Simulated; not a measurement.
# Cl_N in GaN (P6_3mc), charge 0

One charge state (0) of a substitutional impurity in GaN (P6_3mc), run in a cell of 72 host atoms with 1 N taken out and 1 Cl put in.

Main program and level: unnamed code; plane-wave PAW DFT, r2SCAN; relaxation and single points of a defect supercell.

## (1) Set-up

The cell holds 72 atoms: 36 Ga, 35 N and 1 Cl. Its edges and angles: a = 9.550 Å, b = 9.550 Å, c = 10.368 Å, α = 90.0°, β = 90.0°, γ = 120.0°. It derives from GaN (space group P6_3mc). Nearest the centre at fractional (0.556, 0.444, 0.438): Cl35 at 0.00 Å, Ga26 at 1.95 Å, Ga58 at 1.95 Å, Ga34 at 1.95 Å, Ga33 at 1.95 Å, N28 at 3.18 Å, N32 at 3.18 Å, N60 at 3.18 Å.

As a file:

```xyz
72
Lattice="9.5498 0.0000 0.0000 -4.7749 8.2704 0.0000 0.0000 0.0000 10.3677" Properties=species:S:1:pos:R:3 pbc="T T T"
Ga    1.5916    0.9189    2.5873
Ga    0.0000    1.8379    5.1792
N     1.5916    0.9189    4.5405
N     0.0000    1.8379    1.9486
Ga    1.5916    0.9189    7.7711
Ga    0.0000    1.8379   10.3630
N     1.5916    0.9189    9.7243
N     0.0000    1.8379    7.1324
Ga    0.0000    3.6757    2.5873
Ga   -1.5916    4.5947    5.1792
N     0.0000    3.6757    4.5405
N    -1.5916    4.5947    1.9486
Ga    0.0000    3.6757    7.7711
Ga   -1.5916    4.5947   10.3630
N     0.0000    3.6757    9.7243
N    -1.5916    4.5947    7.1324
Ga   -1.5916    6.4325    2.5873
Ga   -3.1833    7.3515    5.1792
N    -1.5916    6.4325    4.5405
N    -3.1833    7.3515    1.9486
Ga   -1.5916    6.4325    7.7711
Ga   -3.1833    7.3515   10.3630
N    -1.5916    6.4325    9.7243
N    -3.1833    7.3515    7.1324
Ga    4.7749    0.9189    2.5873
Ga    3.1833    1.8379    5.1792
N     4.7749    0.9189    4.5405
N     3.1833    1.8379    1.9486
Ga    4.7749    0.9189    7.7711
Ga    3.1833    1.8379   10.3630
N     4.7749    0.9189    9.7243
N     3.1833    1.8379    7.1324
Ga    3.1833    3.6757    2.5873
Ga    1.5916    4.5947    5.1792
Cl    3.1833    3.6757    4.5405
N     1.5916    4.5947    1.9486
Ga    3.1833    3.6757    7.7711
Ga    1.5916    4.5947   10.3630
N     3.1833    3.6757    9.7243
N     1.5916    4.5947    7.1324
Ga    1.5916    6.4325    2.5873
Ga    0.0000    7.3515    5.1792
N     1.5916    6.4325    4.5405
N     0.0000    7.3515    1.9486
Ga    1.5916    6.4325    7.7711
Ga    0.0000    7.3515   10.3630
N     1.5916    6.4325    9.7243
N     0.0000    7.3515    7.1324
Ga    7.9582    0.9189    2.5873
Ga    6.3665    1.8379    5.1792
N     7.9582    0.9189    4.5405
N     6.3665    1.8379    1.9486
Ga    7.9582    0.9189    7.7711
Ga    6.3665    1.8379   10.3630
N     7.9582    0.9189    9.7243
N     6.3665    1.8379    7.1324
Ga    6.3665    3.6757    2.5873
Ga    4.7749    4.5947    5.1792
N     6.3665    3.6757    4.5405
N     4.7749    4.5947    1.9486
Ga    6.3665    3.6757    7.7711
Ga    4.7749    4.5947   10.3630
N     6.3665    3.6757    9.7243
N     4.7749    4.5947    7.1324
Ga    4.7749    6.4325    2.5873
Ga    3.1833    7.3515    5.1792
N     4.7749    6.4325    4.5405
N     3.1833    7.3515    1.9486
Ga    4.7749    6.4325    7.7711
Ga    3.1833    7.3515   10.3630
N     4.7749    6.4325    9.7243
N     3.1833    7.3515    7.1324
```

Screening for the image-charge correction: ε∞ = (5.83, 5.83, 6.02), ε0 = (10.10, 10.10, 11.19), computed on the host (DFPT, PBEsol, on the r2SCAN cell), and a cell off the functional's own equilibrium shifts the ionic part.

The cell's shortest repeat is 9.5 Å.

The total moment is held at 2 μB.

## (2) Relaxation, r2SCAN

Random displacements of about 0.05 Å break the site symmetry at the start, so that the relaxation can reach a distorted minimum if there is one. Forces are taken at one point at (¼, ¼, ¼). The moment is locked at 2 μB to get this spin state; other moments, where tried, are runs of their own.

Input file q0_M2.relax/input.yaml:

```yaml
crystal:
  lattice:
    - [3.18327254, 0.0, 0.0]
    - [-1.59163627, 2.75679489, 0.0]
    - [0.0, 0.0, 5.18383161]
  atoms:
    - { symbol: Ga, position: [0.66666667, 0.33333333, 0.49910624] }
    - { symbol: Ga, position: [0.33333333, 0.66666667, 0.99910624] }
    - { symbol: "N", position: [0.66666667, 0.33333333, 0.87589376] }
    - { symbol: "N", position: [0.33333333, 0.66666667, 0.37589376] }
  supercell: [3, 3, 2]
  defects: [{ substitution: { at: 34, symbol: Cl } }]
basis:
  ecutwfc: 500
  xc_grid: 2
hamiltonian:
  xc: r2scan
  pseudopotentials: { kind: paw, paw: { folder: soft_1 } }
kpoints:
  mp_grid: { grid: [1, 1, 1], shift: [0.25, 0.25, 0.25] }
magnetization:
  spin_polarized: true
  initial_magnetization: 2
  spin_locking: { lock_magnetization: hard }
scf:
  occupations: { method: fixed }
  max_iter: 60
output:
  forces: true
  charged_corrections: { epsilon: [5.83, 5.83, 6.02], static_epsilon: [10.1, 10.1, 11.19] }
relax:
  f_tol: 0.02
  max_steps: 80
  random_displacement: { amplitude: 0.05, seed: 6350 }
checkpoint:
  write: "../q0_M2.relax.run"
  compress: false
  write_wavefunctions: true
  write_every: 100000
```

Launch:

```
$ dft run input.yaml --threads 4 --pin off --max-ram 15073MiB --backend cpu --events-out ev --progress --plain --runs-dir out
```

Numbers of over 12 decimals in the logs are rounded to 6 here.

Output:

```text
[... repeated set-up lines and file paths are left out, and long positions are rounded to six places ...]
Warning: This run holds its total moment fixed (magnetization.spin_locking.lock_magnetization: hard) and mixes its density by anderson or broyden (scf.mixing.algorithm, typed or taken by auto). [...]
Engine: dft, x86_64-unknown-linux-gnu
Pseudopotentials: kind: paw
Pseudopotential: Ga, paw, valence charge 13, recommended cutoff 500 eV (meta_gga), soft_1/Ga.paw
Pseudopotential: N, paw, valence charge 5, recommended cutoff 500 eV (meta_gga), soft_1/N.paw
Pseudopotential: Cl, paw, valence charge 7, recommended cutoff 500 eV (meta_gga), soft_1/Cl.paw
Functional definition: r2SCAN
  parameter k0 = 0.174
  parameter k1 = 0.065
  parameter a1 = 4.9479
  exchange = r2scan_x(k0 = k0, k1 = k1, a1 = a1)
  correlation = r2scan_c
Crystal: 72 atoms, lattice volume = 818.845 Å³
Basis set: ecut = 500 eV, 20899 PW (Γ), exchange–correlation on 144×144×160 points (8 copies of the dense FFT grid, shifted against one another)
Bands: 398, of which v1, the nominal top of the filled ones, is band 325 counted from 1 (324 counted from 0)
Symmetry: 1 space group operations
k-points: 1
Non-local potential: Ga, projectors of the file, l = 0: 2, l = 1: 2, l = 2: 3, l = 3: 1
Non-local potential: N, projectors of the file, l = 0: 2, l = 1: 2, l = 2: 1
Non-local potential: Cl, projectors of the file, l = 0: 2, l = 1: 2, l = 2: 1
PAW form: soft (Blöchl's): semilocal exchange-correlation on the pseudo side does not see the compensation charge
PAW frozen core: Ga, regenerated for the run's functional (the file was generated under x = pbe(κ = 0.804, μ = 0.219515), c = pbe(β = 0.066725))
PAW frozen core: N, regenerated for the run's functional (the file was generated under x = pbe(κ = 0.804, μ = 0.219515), c = pbe(β = 0.066725))
PAW frozen core: Cl, regenerated for the run's functional (the file was generated under x = pbe(κ = 0.804, μ = 0.219515), c = pbe(β = 0.066725))
PAW one-centre angular grid: Ga, 590 points (default); XC on 160 Gauss nodes
PAW one-centre angular grid: N, 302 points (default); XC on 160 Gauss nodes
PAW one-centre angular grid: Cl, 302 points (default); XC on 160 Gauss nodes
Initial density: superposition of atomic densities (chi_scale 0.1, normalization cell, long waves kept (reshape's long-wave potential 0.11 eV rms))
Starting moments: Σ|m| = 2 μB on 72 of 72 sites
Initial wavefunctions: pseudopotential atomic-orbital guess
Functional: x = r2scan, c = r2scan; τ floored in thin density (d = 2e-4 eV/Å³)
SCF iter   1: F=—  HF=-151058.424898 eV  |F-HF|=—  |Δ(HF+E_count)|=         —  Δρ=6.04e-2 (↑5.73e-2 ↓6.04e-2)  dr2=1.10e2  dr2_τ=2.65e0  dr2_m=8.24e-2  M=2.000 μB ∫|m|=2.067 μB  β_m=1.20  ethr=3.10e-3  ⟨swp⟩=4.0  Hψ=2120  notcnv=0  defer=139
preconditioner: auto → Resta (q_TF=auto, 2.625 Å⁻¹)  ε∞=4.4  [insulator: Δε(μ)=0.121 eV  Ē_g=17.976 eV  n_scr=236 (ndim 8)  ℏωp=33.1 eV  f_vac=0.000  ε∞_Penn≈4.4]
spin=Collinear: Resta preconditioning applied to the charge; magnetization (m = ρ↑ − ρ↓) channel mixes plain (no charge-response kernel on spin).
SCF iter   2: F=—  HF=-151040.055680 eV  |F-HF|=—  |Δ(HF+E_count)|=    1.84e1  Δρ=3.72e-2 (↑3.72e-2 ↓3.65e-2)  dr2=4.00e1  dr2_τ=1.44e-1  dr2_m=3.44e-3  M=2.000 μB ∫|m|=2.167 μB  β_m=1.20  ethr=3.10e-3  ⟨swp⟩=3.0  Hψ=1321  notcnv=0  defer=136  κ⁻¹=1.0e0(r=1)
SCF iter   3: F=—  HF=-151035.817945 eV  |F-HF|=—  |Δ(HF+E_count)|=    4.24e0  Δρ=1.72e-2 (↑1.72e-2 ↓1.69e-2)  dr2=4.98e0  dr2_τ=4.27e-2  dr2_m=5.78e-2  M=2.000 μB ∫|m|=2.218 μB  β_m=1.20  ethr=3.10e-3  ⟨swp⟩=5.5  Hψ=1694  notcnv=0  defer=137  κ⁻¹=8.4e-2(r=2)
SCF iter   4: F=—  HF=-151035.958255 eV  |F-HF|=—  |Δ(HF+E_count)|=   1.40e-1  Δρ=1.17e-2 (↑1.17e-2 ↓1.13e-2)  dr2=2.62e0  dr2_τ=1.86e-2  dr2_m=4.13e-3  M=2.000 μB ∫|m|=2.185 μB  β_m=1.20  ethr=7.66e-4  ⟨swp⟩=3.5  Hψ=1432  notcnv=0  defer=141  κ⁻¹=8.4e-3(r=3)
SCF iter   5: F=—  HF=-151035.773076 eV  |F-HF|=—  |Δ(HF+E_count)|=   1.85e-1  Δρ=3.15e-3 (↑2.73e-3 ↓3.15e-3)  dr2=2.66e-1  dr2_τ=3.19e-3  dr2_m=1.37e-2  M=2.000 μB ∫|m|=2.185 μB  β_m=1.20  ethr=4.03e-4  ⟨swp⟩=3.5  Hψ=1537  notcnv=0  defer=142  κ⁻¹=2.3e-3(r=4)
SCF iter   6: F=—  HF=-151035.840468 eV  |F-HF|=—  |Δ(HF+E_count)|=   6.74e-2  Δρ=1.99e-3 (↑1.86e-3 ↓1.99e-3)  dr2=7.10e-2  dr2_τ=4.21e-4  dr2_m=7.40e-4  M=2.000 μB ∫|m|=2.166 μB  β_m=1.20  ethr=4.09e-5  ⟨swp⟩=4.0  Hψ=1329  notcnv=0  defer=142  κ⁻¹=6.9e-4(r=5)
SCF iter   7: F=—  HF=-151035.868278 eV  |F-HF|=—  |Δ(HF+E_count)|=   2.78e-2  Δρ=1.29e-3 (↑1.29e-3 ↓1.22e-3)  dr2=2.52e-2  dr2_τ=1.51e-4  dr2_m=3.71e-4  M=2.000 μB ∫|m|=2.167 μB  β_m=1.20  ethr=1.09e-5  ⟨swp⟩=4.0  Hψ=1326  notcnv=0  defer=142  κ⁻¹=2.2e-4(r=6)
SCF iter   8: F=—  HF=-151035.882976 eV  |F-HF|=—  |Δ(HF+E_count)|=   1.47e-2  Δρ=6.07e-4 (↑6.07e-4 ↓5.79e-4)  dr2=6.55e-3  dr2_τ=3.35e-5  dr2_m=1.24e-4  M=2.000 μB ∫|m|=2.167 μB  β_m=1.20  ethr=3.88e-6  ⟨swp⟩=3.0  Hψ=1325  notcnv=0  defer=142  κ⁻¹=4.1e-5(r=7)
SCF iter   9: F=—  HF=-151035.884425 eV  |F-HF|=—  |Δ(HF+E_count)|=   1.45e-3  Δρ=3.60e-4 (↑3.60e-4 ↓3.31e-4)  dr2=2.82e-3  dr2_τ=8.39e-6  dr2_m=1.68e-5  M=2.000 μB ∫|m|=2.166 μB  β_m=1.20  ethr=1.01e-6  ⟨swp⟩=3.0  Hψ=1452  notcnv=0  defer=142  κ⁻¹=1.7e-5(r=8)
SCF iter  10: F=—  HF=-151035.884475 eV  |F-HF|=—  |Δ(HF+E_count)|=   4.98e-5  Δρ=1.78e-4 (↑1.63e-4 ↓1.78e-4)  dr2=8.29e-4  dr2_τ=3.62e-6  dr2_m=1.77e-5  M=2.000 μB ∫|m|=2.166 μB  β_m=1.20  ethr=4.34e-7  ⟨swp⟩=2.0  Hψ=1320  notcnv=0  defer=142  κ⁻¹=9.4e-6(r=8)
SCF iter  11: F=—  HF=-151035.884603 eV  |F-HF|=—  |Δ(HF+E_count)|=   1.28e-4  Δρ=9.05e-5 (↑8.04e-5 ↓9.05e-5)  dr2=2.28e-4  dr2_τ=1.07e-6  dr2_m=7.94e-6  M=2.000 μB ∫|m|=2.166 μB  β_m=1.20  ethr=1.27e-7  ⟨swp⟩=2.5  Hψ=1320  notcnv=0  defer=142  κ⁻¹=3.4e-5(r=8)
SCF iter  12: F=—  HF=-151035.884659 eV  |F-HF|=—  |Δ(HF+E_count)|=   5.67e-5  Δρ=4.41e-5 (↑4.02e-5 ↓4.41e-5)  dr2=4.13e-5  dr2_τ=3.73e-7  dr2_m=2.69e-6  M=2.000 μB ∫|m|=2.166 μB  β_m=1.20  ethr=3.52e-8  ⟨swp⟩=3.0  Hψ=1428  notcnv=0  defer=142  κ⁻¹=2.1e-5(r=8)
SCF iter  13: F=—  HF=-151035.884688 eV  |F-HF|=—  |Δ(HF+E_count)|=   2.86e-5  Δρ=3.15e-5 (↑3.15e-5 ↓2.51e-5)  dr2=1.36e-5  dr2_τ=1.49e-7  dr2_m=1.21e-6  M=2.000 μB ∫|m|=2.166 μB  β_m=1.20  ethr=6.36e-9  ⟨swp⟩=3.0  Hψ=1428  notcnv=0  defer=142  κ⁻¹=5.1e-5(r=8)
SCF iter  14: F=—  HF=-151035.884700 eV  |F-HF|=—  |Δ(HF+E_count)|=   1.21e-5  Δρ=2.57e-5 (↑2.57e-5 ↓1.89e-5)  dr2=8.67e-6  dr2_τ=7.54e-8  dr2_m=4.68e-7  M=2.000 μB ∫|m|=2.166 μB  β_m=1.20  ethr=1.54e-9  ⟨swp⟩=4.5  Hψ=2435  notcnv=0  κ⁻¹=3.4e-5(r=8)
[...]
relax step   7: F+E_penalty+E_count = -151043.59674223 eV  Δ(F+E_penalty+E_count) = -1.663e-2 eV  max|allowed force component| = 2.275e-1 eV/Å  Δτ_max = 0.0446 Å  (6 SCF iters, dr2 threshold 7.49e-5 eV, accepted)
relax step   8: F+E_penalty+E_count = -151043.60768189 eV  Δ(F+E_penalty+E_count) = -1.094e-2 eV  max|allowed force component| = 4.703e-2 eV/Å  Δτ_max = 0.0480 Å  (7 SCF iters, dr2 threshold 2.14e-5 eV, accepted)
SCF iter   1: F=—  HF=-151043.607630 eV  |F-HF|=—  |Δ(HF+E_count)|=         —  Δρ=2.34e-4 (↑2.18e-4 ↓2.34e-4)  dr2=7.56e-4  dr2_τ=6.31e-4  dr2_m=1.25e-5  M=2.000 μB ∫|m|=2.201 μB  β_m=1.20  ethr=1.04e-6  ⟨swp⟩=5.0  Hψ=1806  notcnv=0  defer=142
SCF iter   2: F=—  HF=-151043.608193 eV  |F-HF|=—  |Δ(HF+E_count)|=   5.63e-4  Δρ=1.63e-4 (↑1.63e-4 ↓1.57e-4)  dr2=3.62e-4  dr2_τ=8.81e-7  dr2_m=4.81e-7  M=2.000 μB ∫|m|=2.201 μB  β_m=1.20  ethr=1.16e-7  ⟨swp⟩=2.0  Hψ=1522  notcnv=0  defer=142  κ⁻¹=1.0e0(r=1)
SCF iter   3: F=—  HF=-151043.608156 eV  |F-HF|=—  |Δ(HF+E_count)|=   3.70e-5  Δρ=8.57e-5 (↑8.12e-5 ↓8.57e-5)  dr2=1.03e-4  dr2_τ=4.58e-7  dr2_m=1.74e-7  M=2.000 μB ∫|m|=2.201 μB  β_m=1.20  ethr=5.57e-8  ⟨swp⟩=2.0  Hψ=1194  notcnv=0  defer=136  κ⁻¹=1.1e-1(r=2)
SCF iter   4: F=—  HF=-151043.608158 eV  |F-HF|=—  |Δ(HF+E_count)|=   1.81e-6  Δρ=2.03e-5 (↑1.97e-5 ↓2.03e-5)  dr2=1.19e-5  dr2_τ=6.81e-8  dr2_m=7.53e-8  M=2.000 μB ∫|m|=2.201 μB  β_m=1.20  ethr=1.59e-8  ⟨swp⟩=2.0  Hψ=1274  notcnv=0  defer=136  κ⁻¹=4.9e-3(r=3)
SCF iter   5: F=—  HF=-151043.608684 eV  |F-HF|=—  |Δ(HF+E_count)|=   5.26e-4  Δρ=1.20e-5 (↑1.20e-5 ↓1.08e-5)  dr2=3.80e-6  dr2_τ=1.59e-8  dr2_m=3.79e-8  M=2.000 μB ∫|m|=2.201 μB  β_m=1.20  ethr=1.83e-9  ⟨swp⟩=2.0  Hψ=1310  notcnv=0  defer=136  κ⁻¹=1.8e-3(r=4)
SCF iter   6: F=—  HF=-151043.608685 eV  |F-HF|=—  |Δ(HF+E_count)|=   1.03e-6  Δρ=7.02e-6 (↑6.39e-6 ↓7.02e-6)  dr2=1.13e-6  dr2_τ=5.34e-9  dr2_m=1.20e-8  M=2.000 μB ∫|m|=2.201 μB  β_m=1.20  ethr=5.85e-10  ⟨swp⟩=2.0  Hψ=1307  notcnv=0  defer=136  κ⁻¹=5.1e-4(r=5)
SCF iter   7: F=—  HF=-151043.608685 eV  |F-HF|=—  |Δ(HF+E_count)|=   4.40e-8  Δρ=2.42e-6 (↑2.42e-6 ↓2.20e-6)  dr2=1.28e-7  dr2_τ=7.54e-10  dr2_m=2.50e-9  M=2.000 μB ∫|m|=2.201 μB  β_m=1.20  ethr=1.74e-10  ⟨swp⟩=2.0  Hψ=1310  notcnv=0  defer=136  κ⁻¹=1.2e-4(r=6)
SCF iter   8: F=-151043.608685 eV  HF=-151043.608685 eV  |F-HF|=4.18e-8  |Δ(HF+E_count)|=   3.08e-8  Δρ=1.05e-6 (↑1.02e-6 ↓1.05e-6)  dr2=2.83e-8  dr2_τ=1.57e-10  dr2_m=1.66e-10  M=2.000 μB ∫|m|=2.201 μB  ethr=1.54e-11  ⟨swp⟩=3.0  Hψ=2104  notcnv=0
SCF 9 converged in 8 iterations: F = -151043.608685 eV  dr2 = 2.83e-8
relax step   9: F+E_penalty+E_count = -151043.60868479 eV  Δ(F+E_penalty+E_count) = -1.003e-3 eV  max|allowed force component| = 1.632e-2 eV/Å  Δτ_max = 0.0052 Å  (8 SCF iters, accepted)
NSCF: frozen V_eff on 1 k-points
the band table was solved once a step of the walk had ended and its energy, with any forces and stress, was formed, with the checks that follow a solve (3039 applications of the Hamiltonian). They found nothing against the state; [...]
iter 1 solved again at ethr=4.36e-12 eV; its pass at ethr=3.10e-3 eV (dr2=2.83e-8 eV) is discarded
SCF iter   1: F=—  HF=-151043.608685 eV  |F-HF|=—  |Δ(HF+E_count)|=         —  Δρ=1.05e-6 (↑1.02e-6 ↓1.05e-6)  dr2=2.83e-8  dr2_τ=1.57e-10  dr2_m=1.66e-10  M=2.000 μB ∫|m|=2.201 μB  β_m=1.20  ethr=4.36e-12  ⟨swp⟩=2.5  Hψ=2859  notcnv=0
SCF iter   2: F=-151043.608685 eV  HF=-151043.608685 eV  |F-HF|=2.47e-8  |Δ(HF+E_count)|=   2.42e-8  Δρ=7.72e-7 (↑7.59e-7 ↓7.72e-7)  dr2=1.57e-8  dr2_τ=8.46e-11  dr2_m=1.47e-11  M=2.000 μB ∫|m|=2.201 μB  ethr=4.35e-12  ⟨swp⟩=3.0  Hψ=1594  notcnv=0
SCF 10 converged in 2 iterations: F = -151043.608685 eV  dr2 = 1.57e-8
NSCF: frozen V_eff on 1 k-points
the band table was solved once a step of the walk had ended and its energy, with any forces and stress, was formed, with the checks that follow a solve (2250 applications of the Hamiltonian). They found nothing against the state; [...]
SCF converged after 2 iterations
Stability not checked: this state was not tested for a lower state beside it, because the mixer in use, unlike msr1, does not test its closes by its own steps (another_mixer; see scf.mixing.algorithm and scf.lower_state_search)
Magnetization: 2.0000 μB (326.0000 up, 324.0000 down)
Absolute magnetization: 2.1459 μB (∫|ρ↑−ρ↓|, with the PAW one-centre terms)
Spin contamination: 0.0043 ħ² per cell (⟨S²⟩ above its minimum at these occupations)
Per-site moments (μB) at R_I (Å): [(0.00306706, 0.800235), (0.00347031, 0.798914), (0.028334, 0.785950), [... 69 left out ...]
Free energy (F): -151043.608685 eV
Harris-Foulkes:  -151043.608685 eV  (|F-HF|=2.47e-8)
Internal energy: -151043.608685 eV  (E = F + TS)
E sigma→0 (E₀):  -151043.608685 eV
Fermi energy:    13.423303 (↑ 13.433130, ↓ 9.290549) eV
--- Per-component energies (eV) ---
  E_band       = -457.325534
  E_kinetic    = 8708.243683
  E_local      = -51154.964624  (includes V_loc(G=0)·N_el)
  E_nonlocal   = -1916.611537
  E_hartree    = 32483.047967
  E_xc         = -4227.977165
  E_vxc        = -5102.825410  (∫ρ·V_xc dr)
  E_paw        = -77616.538032  (= ΣΔE_a)
  E_vpaw       = -16234.577909  (= ΣTr[D̂ρ^β])
  E_aug_tail   = 0.000949  (compensation charges beyond the density's cutoff)
  E_vtau       = 277.311843  (kinetic-family band-sum trace: ∫τ·v_τ [+ j·A + Jᵃ·Aᵃ] dr)
  E_ewald      = -57294.128398
  E_core_change = -24.681527  (= ΣΔE_core)
  E_smearing   = -0.000000  (= −TS)
  E_closure    = 0.000000  (closes the sum)
  Σ components = -151043.608685   (vs F -151043.608685, Δ=0.00e0)
--- Forces (eV/Å), atoms counted from 1 ---
  atom   1  Ga    -0.00257510    -0.00782100     0.00225096
  atom   2  Ga     0.00138868    -0.00136254     0.00125481
  [... 23 atoms left out ...]
  atom  26  Ga     0.00540435     0.01095681     0.00684970
  [... 1 atom left out ...]
  atom  28  N      0.00199499     0.00236919    -0.00076137
  [... 3 atoms left out ...]
  atom  32  N     -0.00306131    -0.00226123    -0.01207579
  atom  33  Ga    -0.00741296    -0.00839249     0.00363236
  atom  34  Ga     0.01029504     0.00305040     0.00931192
  atom  35  Cl    -0.00400403    -0.00442027     0.01002744
  atom  36  N     -0.00163029     0.00143669    -0.00098328
  [... 21 atoms left out ...]
  atom  58  Ga    -0.01467334    -0.00268151     0.00315198
  [... 1 atom left out ...]
  atom  60  N      0.00491794     0.00224886    -0.00706409
  [... 3 atoms left out ...]
  atom  64  N     -0.00523514    -0.00617434    -0.01621312
  [... 8 atoms left out ...]
  max |Σ_I F_I| component: 6.74e-3 eV/Å
--- Band table (eV) ---
  k-point 0 ↑: bands = ["-8.3428", "-7.0497", "-6.8854", "-6.8598", [... 390 left out ...] "18.8200", "18.9198", "18.9607", "19.0633"]
  k-point 0 ↓: bands = ["-8.2033", "-7.0145", "-6.8522", "-6.8261", [... 390 left out ...] "18.8741", "18.9741", "19.0145", "19.1315"]
--- Relaxed structure (9 steps of the walk, 9 accepted, 0 SCFs on fresh bases) ---
  F+E_penalty+E_count = -151043.60868479 eV   max|allowed force component| = 1.632e-2 eV/Å
  atoms:
    - { symbol: Ga, position: [0.221529, 0.110032, 0.249249] }
    - { symbol: Ga, position: [0.108239, 0.220878, 0.500542] }
    [... 23 atoms left out ...]
    - { symbol: Ga, position: [0.421221, 0.179224, 0.513251] }
    [... 1 atom left out ...]
    - { symbol: N, position: [0.440760, 0.214685, 0.179271] }
    [... 3 atoms left out ...]
    - { symbol: N, position: [0.445726, 0.222344, 0.693203] }
    - { symbol: Ga, position: [0.554347, 0.443892, 0.193582] }
    - { symbol: Ga, position: [0.420853, 0.576826, 0.513106] }
    - { symbol: Cl, position: [0.508971, 0.422027, 0.410588] }
    - { symbol: N, position: [0.441325, 0.560169, 0.179040] }
    [... 21 atoms left out ...]
    - { symbol: Ga, position: [0.788222, 0.559504, 0.517752] }
    [... 1 atom left out ...]
    - { symbol: N, position: [0.782217, 0.557742, 0.182439] }
    [... 3 atoms left out ...]
    - { symbol: N, position: [0.791939, 0.563155, 0.707440] }
    [... 8 atoms left out ...]
```

It took 5.8 min on 4 threads of Intel Xeon 6975P-C (Granite Rapids), shared host; peak memory 5 GiB; 22 min of CPU time.

Step by step:

```csv
step,energy less that of the first step (eV),largest force component (eV/Å)
1,0.0000,10.3870
2,-5.4857,3.5019
3,-7.2829,1.0249
4,-7.5069,0.4775
5,-7.6391,0.3699
6,-7.6954,0.3533
7,-7.7120,0.2275
8,-7.7230,0.0470
9,-7.7240,0.0163
```

The atoms that moved most (Å, from the sites as typed, ahead of the random displacement, the mean shift of all atoms taken out):

```csv
atom,dx,dy,dz,length
Ga33,-0.004,-0.005,-0.581,0.581
Cl35,-0.333,-0.185,-0.285,0.476
Ga34,-0.322,0.176,0.139,0.393
Ga26,-0.012,-0.356,0.141,0.383
N64,0.103,0.063,0.201,0.235
Ga58,0.085,0.033,0.188,0.209
N36,-0.047,0.038,-0.093,0.111
N28,0.005,-0.062,-0.091,0.110
```

The largest force component ends at 0.0163 eV/Å, within the tolerance of 0.02 eV/Å. The energy fell by 7.72 eV, counted from the randomly displaced start.

Neighbours of Cl35 at the end:

```csv
atom,distance (Å)
Ga33,2.281
Ga34,2.295
Ga26,2.295
Ga58,2.563
N11,2.940
N3,2.953
N36,2.962
N28,2.968
```

[end of part 1 of 2]

[Logs are printed without paths, hosts, clocks, repeated set-up lines and the standing remarks that a program may print on its own settings, such as how far it seeks lower states.]

[Hosts, paths, dates, database ids (printed as entryN), source tags and the programs' standing remarks are cut or masked in the printed files.]

[A defect's name tells the site on which it was built; relaxed atoms can leave that site.]

[For some hosts the program warned that the k-mesh of the response run may be too coarse for force constants and the static dielectric constant; such warnings are not shown here.]
